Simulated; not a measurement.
# The substitutional impurity Lu_B in BP (F-43m) at charge 0, part 2 of 2

One charge state (0) of a substitutional impurity in BP (F-43m), run in a cell of 54 host atoms with 1 B taken out and 1 Lu put in.

Plane-wave PAW DFT, r2SCAN; relaxation and single points of a defect supercell.

So far: The structure; Relaxation, r2SCAN.

### 3. Single point on the relaxed structure

Level of this step: plane-wave PAW DFT, r2SCAN; single point of a neutral defect supercell on the structure relaxed with r2SCAN; PAW set soft_1.

This run also reports how far each state near the gap is spread.

Contents of q0.point/input.yaml:

```yaml
crystal:
  checkpoint: "../q0.relax.run"
  host: checkpoint
basis:
  ecutwfc: 500
  xc_grid: 2
hamiltonian:
  xc: r2scan
  pseudopotentials: { kind: paw, paw: { folder: soft_1 } }
kpoints:
  mp_grid: { grid: [2, 2, 2], shift: [0.5, 0.5, 0.5] }
scf:
  occupations: { method: fixed }
  max_iter: 60
output:
  forces: true
  eigenvalues: true
  charged_corrections:
    epsilon: 9.31
    static_epsilon: 9.42
    defect_position: [0.666667, 0.333333, 0.666667]
  eigenstates: { localisation: true }
  populations: true
  band_densities: [{ bands: [v1, v1] }, { bands: [c1, c1] }]
  write_density: true
  write_potential: true
  volumetric_format: npy
  elf: true
checkpoint:
  read: "../q0.relax.run"
  write: "../q0.point.run"
  compress: false
  write_wavefunctions: false
  write_every: 100000
```

Command:

```
dft run input.yaml --threads 4 --pin off --max-ram 7536MiB --backend cpu --events-out ev --progress --plain --runs-dir out
```

Numbers of over 12 decimals in the logs are rounded to 6 here.

Output:

```text
[...]
crystal.checkpoint: the structure is that of <dir>, a `relax` run, at its step 13: its result, under r2scan at a charge of 0 e; 54 atoms read, 0 with a starting moment; crystal.structure_sha256 for this input is
Lu: projections on atomic orbitals take those of the free atom [Kr 4d10] 4f14 5s2 5p6 5d1 6s2, of charge +0.00 (hamiltonian.pseudopotentials.projection_atoms); the dataset's partial waves leave at most 4.6e-5 of an orbital's norm unspanned inside its sphere
[...]
Crystal: 54 atoms, lattice volume = 630.129 Å³
Basis set: ecut = 500 eV, 16049 PW (Γ), exchange–correlation on 144×144×144 points (8 copies of the dense FFT grid, shifted against one another)
Bands: 173, of which v1, the nominal top of the filled ones, is band 119 counted from 1 (118 counted from 0)
Symmetry: 1 space group operations
[...]
k-points: 4 of 8 (time reversal used)
[...]
SCF iter   1: F=—  HF=-39333.019752 eV  |F-HF|=—  |Δ(HF+E_count)|=         —  Δρ=7.91e-7  dr2=2.11e-9  dr2_τ=7.36e-11  ethr=3.82e-12  ⟨swp⟩=3.0  Hψ=1632  notcnv=0
[...]
SCF iter   2: F=-39333.019752 eV  HF=-39333.019752 eV  |F-HF|=5.82e-11  |Δ(HF+E_count)|=  9.90e-10  Δρ=5.10e-7  dr2=7.74e-10  dr2_τ=3.15e-11  ethr=1.00e-12  ⟨swp⟩=8.8  Hψ=3486  notcnv=0
SCF 1 converged in 2 iterations: F = -39333.019752 eV  dr2 = 7.74e-10
[...]
SCF converged after 2 iterations
Free energy (F): -39333.019752 eV
[...]
Internal energy: -39333.019752 eV  (E = F + TS)
E sigma→0 (E₀):  -39333.019752 eV
Fermi energy:    10.267851 eV
[...]
--- Forces (eV/Å), atoms counted from 1 ---
  atom   1  B      0.00038259     0.00330264     0.00023650
  atom   2  P     -0.01292233     0.00555085     0.00439792
  [... 2 atoms left out ...]
  atom   5  B     -0.00361282     0.00345218    -0.00511700
  [... 16 atoms left out ...]
  atom  22  P      0.01216460    -0.00756715     0.00807645
  [... 1 atom left out ...]
  atom  24  P      0.01631979    -0.00186293    -0.00512635
  [... 3 atoms left out ...]
  atom  28  P     -0.00180183     0.00393624     0.00810686
  [... 6 atoms left out ...]
  atom  35  B      0.00192587     0.00003634    -0.00083272
  [... 1 atom left out ...]
  atom  37  B     -0.00998257    -0.00133881     0.00462872
  [... 2 atoms left out ...]
  atom  40  P      0.00056978    -0.00303679     0.00136103
  [... 6 atoms left out ...]
  atom  47  Lu    -0.00094829    -0.00847615    -0.00310364
  [... 3 atoms left out ...]
  atom  51  B      0.00139304    -0.00504936     0.00252222
  [... 1 atom left out ...]
  atom  53  B      0.00527373    -0.00066530     0.00272809
  [... 1 atom left out ...]
  max |Σ_I F_I| component: 6.07e-3 eV/Å
--- Band table (eV) ---
[...]
[... further k-points left out ...]
--- Löwdin populations: 54 sites ---
  site symbol       q [e]
     0      B      3.6361
     1      P      4.2454
  [... 2 atoms left out ...]
     4      B      3.6337
  [... 16 atoms left out ...]
    21      P      4.5491
  [... 1 atom left out ...]
    23      P      4.5527
  [... 3 atoms left out ...]
    27      P      4.5981
  [... 6 atoms left out ...]
    34      B      3.6438
  [... 1 atom left out ...]
    36      B      3.6336
  [... 2 atoms left out ...]
    39      P      4.5527
  [... 6 atoms left out ...]
    46     Lu     24.6421
  [... 3 atoms left out ...]
    50      B      3.6436
  [... 1 atom left out ...]
    52      B      3.6492
  [... 1 atom left out ...]
  spilling = 0.008019 (of n_electrons = 238.000000)
--- Band densities, each state counted as filled ---
  window                                       electrons  max residual (eV)  cut levels
  bands: [v1, v1]                               2.000000             3.5e-9           0
  bands: [c1, c1]                               2.000000             6.1e-5           0
```

Run time: 29 s. Hardware: 4 threads of Arm Neoverse V1, shared host; peak memory 2.8 GiB.

States next to the filling edge at the first k-point, on the run's own zero (eigenstates.tsv). The participation number counts the atoms that a state is spread over, of 54; bands count from 0.

```tsv
spin	band	energy (eV)	occupation	participation	largest share on	share
both	113	8.511	2.00	43.6	B45	0.04
both	114	8.902	2.00	35.2	P28	0.08
both	115	9.078	2.00	42.5	P40	0.05
both	116	9.544	2.00	20.9	P22	0.17
both	117	9.909	2.00	25.7	Lu47	0.09
both	118	10.029	2.00	19.8	P40	0.12
both	119	11.336	0.00	25.6	Lu47	0.13
both	120	11.562	0.00	48.1	Lu47	0.05
both	121	11.632	0.00	51.1	P22	0.03
both	122	11.839	0.00	45.2	Lu47	0.04
both	123	11.944	0.00	42.5	P48	0.04
```

Under r2SCAN at the first k-point of a 2×2×2 shifted mesh, the highest filled state is spread over 20 of 54 atoms, and the lowest empty one, 1.31 eV above it, is spread over 26 of 54 atoms.

Valence electrons by atom (Löwdin), nearest atoms first, with the excess over far atoms of the same element, which can also hold differences between inequivalent host sites (the log counts sites from 0):

```tsv
atom	distance from the centre (Å)	electrons	excess
Lu47	0.81	24.642	-
P28	1.91	4.598	0.326
P40	2.30	4.553	0.280
P24	2.30	4.553	0.280
P22	2.87	4.549	0.277
B53	3.14	3.649	0.015
B51	3.20	3.644	0.009
B35	3.21	3.644	0.009
```

Smooth density of the highest filled band in the bc plane at fractional x = 0.667, through the centre, with atoms of B and Lu within 0.45 Å of it.

Values in units of 1e-2 Å⁻³, 13 rows by 16 columns, each cell a mean:
```
0.3 0.2 0.2 0.5 0.5 1.3 0.9 0.2 0.1 0.1 0.1 0.2 0.1 0.1 0.1 0.2
0.1 0.1 0.8 2.7 2.2 0.7 0.4 0.3 0.2 0.1 0.0 0.0 0.0 0.2 0.4 0.2
0.1 0.1 0.4 1.9 2.6 1.1 0.2 0.1 0.1 0.2 0.2 0.1 0.0 0.1 0.5 0.5
0.2 0.2 0.4 1.9 2.5 0.6 0.1 0.1 0.2 0.4 0.4 0.4 0.1 0.1 0.2 0.5
1.0 1.2 1.2 1.9 2.1 0.5 0.2 0.1 0.3 0.5 0.5 1.5 0.7 0.2 1.0 1.1
0.6 0.7 1.7 2.2 1.4 0.3 0.2 0.2 0.3 0.3 0.2 0.6 0.8 0.3 0.9 1.1
0.1 0.4 0.5 1.1 1.1 0.4 0.1 0.1 0.3 0.5 0.2 0.1 0.1 0.1 0.4 0.5
0.3 0.2 0.4 0.3 0.6 0.5 0.2 0.1 0.2 0.6 0.6 0.2 0.1 0.0 0.1 0.4
0.4 0.3 0.3 0.9 2.3 1.7 0.8 0.5 0.2 0.2 0.5 0.6 0.3 0.1 0.1 0.2
0.1 0.3 0.5 1.6 3.6 3.5 0.7 0.4 0.5 0.1 0.3 0.5 0.3 0.1 0.2 0.2
0.1 0.0 0.2 1.1 1.6 0.9 0.4 0.1 0.3 0.2 0.1 0.1 0.1 0.3 1.1 0.7
0.2 0.1 0.1 1.1 4.2 3.3 0.5 0.1 0.1 0.2 0.1 0.0 0.0 0.2 0.8 1.0
0.2 0.3 0.4 0.4 1.3 3.2 1.1 0.1 0.0 0.1 0.1 0.1 0.1 0.1 0.2 0.6
```
Columns run along b (9.6 Å), rows up along c (9.6 Å). Atoms in or near the plane, at fractional coordinates: B at (0.00, 0.01), B at (0.00, 0.33), B at (0.99, 0.67), B at (0.34, 0.00), B at (0.34, 0.33), Lu at (0.24, 0.68), B at (0.67, 0.00), B at (0.67, 0.34), B at (0.66, 0.67).

Smooth density of the lowest empty band in the bc plane at fractional x = 0.667, through the centre, with atoms of B and Lu within 0.45 Å of it.

Ten steps, logarithmic in the rise over the least value, from '_' (0.06 × 1e-2 Å⁻³) to '@' (3.02 × 1e-2 Å⁻³), each cell a mean:
```
==****++==----++**##**++==--::____::==####**------==--
--++++++++**++====****++====--::....--++**++========--
::======++######++--============::....::--==++**++==::
--======++**%%%%##++--::----====--......::==++****++::
==++++**++++##%%##**++--::::--------------==**####**++
****++**##**####%%##**==--....--==++======++**##%%%%##
####**++++##@@%%####**++==--..--++++++++==++**##%%@@%%
%%%%**++##%%@@@@##++++****++----======++====++**##%%##
##%%**++##@@@@@@%%**--++****==--====--==----==++****++
++##**++##@@@@@@##**====++**++----==------========--::
==++**++**%%%%%%**++==--==++++--------::--++++++==::::
--++******####**++====----==--::::----::::==++**++----
====++********++========----::..::----::::--======----
++++++++******######**++==--::..--====--::::::::::--==
****++==++++##%%%%%%%%**++--::::--==++++--::__..::--++
++**++======**####%%%%##++==::..::--==++==::____::--==
========--==++****##**++==::....::::--====::....::--==
==----------==++**####**==::....::::::::::..::::----==
::::::--++++====++**##****++++==::..____....::--==----
....::--++****++++++**********++::..______..::--==----
--::::--==++++++++++++++++++++==::----::::..::::::----
++==------====++******++++====--::==++++--::......::==
****++==----====++****++++==--::::==####**--....::--==
++****==----==++++++**++==--::....--**%%##++::::--====
```
Columns run along b (9.6 Å), rows up along c (9.6 Å). Atoms in or near the plane, at fractional coordinates: B at (0.00, 0.01), B at (0.00, 0.33), B at (0.99, 0.67), B at (0.34, 0.00), B at (0.34, 0.33), Lu at (0.24, 0.68), B at (0.67, 0.00), B at (0.67, 0.34), B at (0.66, 0.67).

Electrostatic potential energy in the bc plane at fractional x = 0.667, through the centre, with atoms of B and Lu within 0.45 Å of it. With pseudopotentials it is smooth inside the atoms' cores, unlike the true potential.

Values in eV, 13 rows by 16 columns, each cell a mean:
```
-20  -4   2  -6  -1 -14 -13   3  -5  -2 -12 -20   2  -2  -4  -4
  7   8   7   1   2   9  10   8  -9 -17   2   8   9  -1 -17  -3
  8   7  -3  -8   3  11  13  12   9   2   5  11  12  10   3   2
 -5   6 -17 -33 -28  -2  11  12  11  -5 -18   1  11  11   1 -20
-28   2   0 -26 -33 -20   7   7   2  -1 -25 -22   4   2   2 -21
  1   5   6   2  -6  -4   7   5 -15 -11   3   3   6 -10 -17   1
 10  10   5   4   8  10  11  11   4  -4   5  12  12   6  -4   2
  2  11  10   7  -1  -1  10  12  11   1  -7   6  12  12   6  -7
-29   0   7   6 -10 -31 -12   7   7  -1 -29 -22   6   7   5 -23
-10   0   0 -16  -5  -7  -9   3 -12  -9  -2  -8   4  -8 -13  -1
  9  11   8  -9 -11   6  10  10  -2 -13   2  10  11   3 -12  -2
  7  12  12   9   1   3  11  12  10   4   2  10  12  12   6   0
-24   4   8   7 -11 -28  -7  10  10  -3 -28 -13   8  10   5 -25
```
Columns run along b (9.6 Å; values clipped at the 3rd and 97th percentile), rows up along c (9.6 Å). Atoms in or near the plane, at fractional coordinates: B at (0.00, 0.01), B at (0.00, 0.33), B at (0.99, 0.67), B at (0.34, 0.00), B at (0.34, 0.33), Lu at (0.24, 0.68), B at (0.67, 0.00), B at (0.67, 0.34), B at (0.66, 0.67).

From the caveats of place-levels on the r2SCAN run of this state at a 2×2×2 shifted mesh, each cut to its opening words:

- charge 0: its alignment with the host at atomic sites is doubtful: the mean over the far sites moves by +0.0687 eV from their farther parts to their nearer, more than [...]

### 4. What came out

* charge: 0
* total moment: none, the run has no spin polarisation
* energy gained in the first finished relaxation of this state as set up: 13.60 eV, from the randomly displaced start
* largest displacement from the ideal sites: 0.91 Å
* neighbours of Lu47: P 2.39, P 2.39, P 2.41, B 2.55, P 2.66, B 2.79, B 2.79 Å
* move of Lu47 off its site: 0.81 Å
* highest filled state at the first k-point: spread over 20 of 54 atoms
* lowest empty state at the first k-point: 1.31 eV above it, spread over 26 of 54 atoms

In words: At charge 0 the cell relaxes by 13.60 eV from its start (a figure that depends in part on that start) in its first finished relaxation; after the last one (r2SCAN) atoms stand up to 0.91 Å from the ideal sites; at the first k-point the highest filled state is spread over 20 of 54 atoms and the lowest empty one lies 1.31 eV above it. place-levels (r2SCAN) holds charge 0 at 0 μB, and puts (+1/0) at 0.28 eV and (0/−1) at 1.50 eV (with band filling) above the valence top, with a gap of 1.41 eV. The energy fell by 13.604 eV from the randomly displaced start; against the sites as typed, P22 ends farthest off, by 0.91 Å, once the mean shift is taken out. Lu47 ends 0.81 Å from where it was put, so the defect's name tells the start alone. Keep in mind: r2SCAN makes the gap too small and tends to spread out bound carriers; spin–orbit coupling, which can matter with heavy atoms, is left out.

[Logs are printed without paths, hosts, clocks, repeated set-up lines and the standing remarks that a program may print on its own settings, such as how far it seeks lower states.]

[Hosts, paths, dates, database ids (printed as entryN), source tags and the programs' standing remarks are cut or masked in the printed files.]

[A defect's name tells the site on which it was built; relaxed atoms can leave that site.]

[For some hosts the program warned that the k-mesh of the response run may be too coarse for force constants and the static dielectric constant; such warnings are not shown here.]
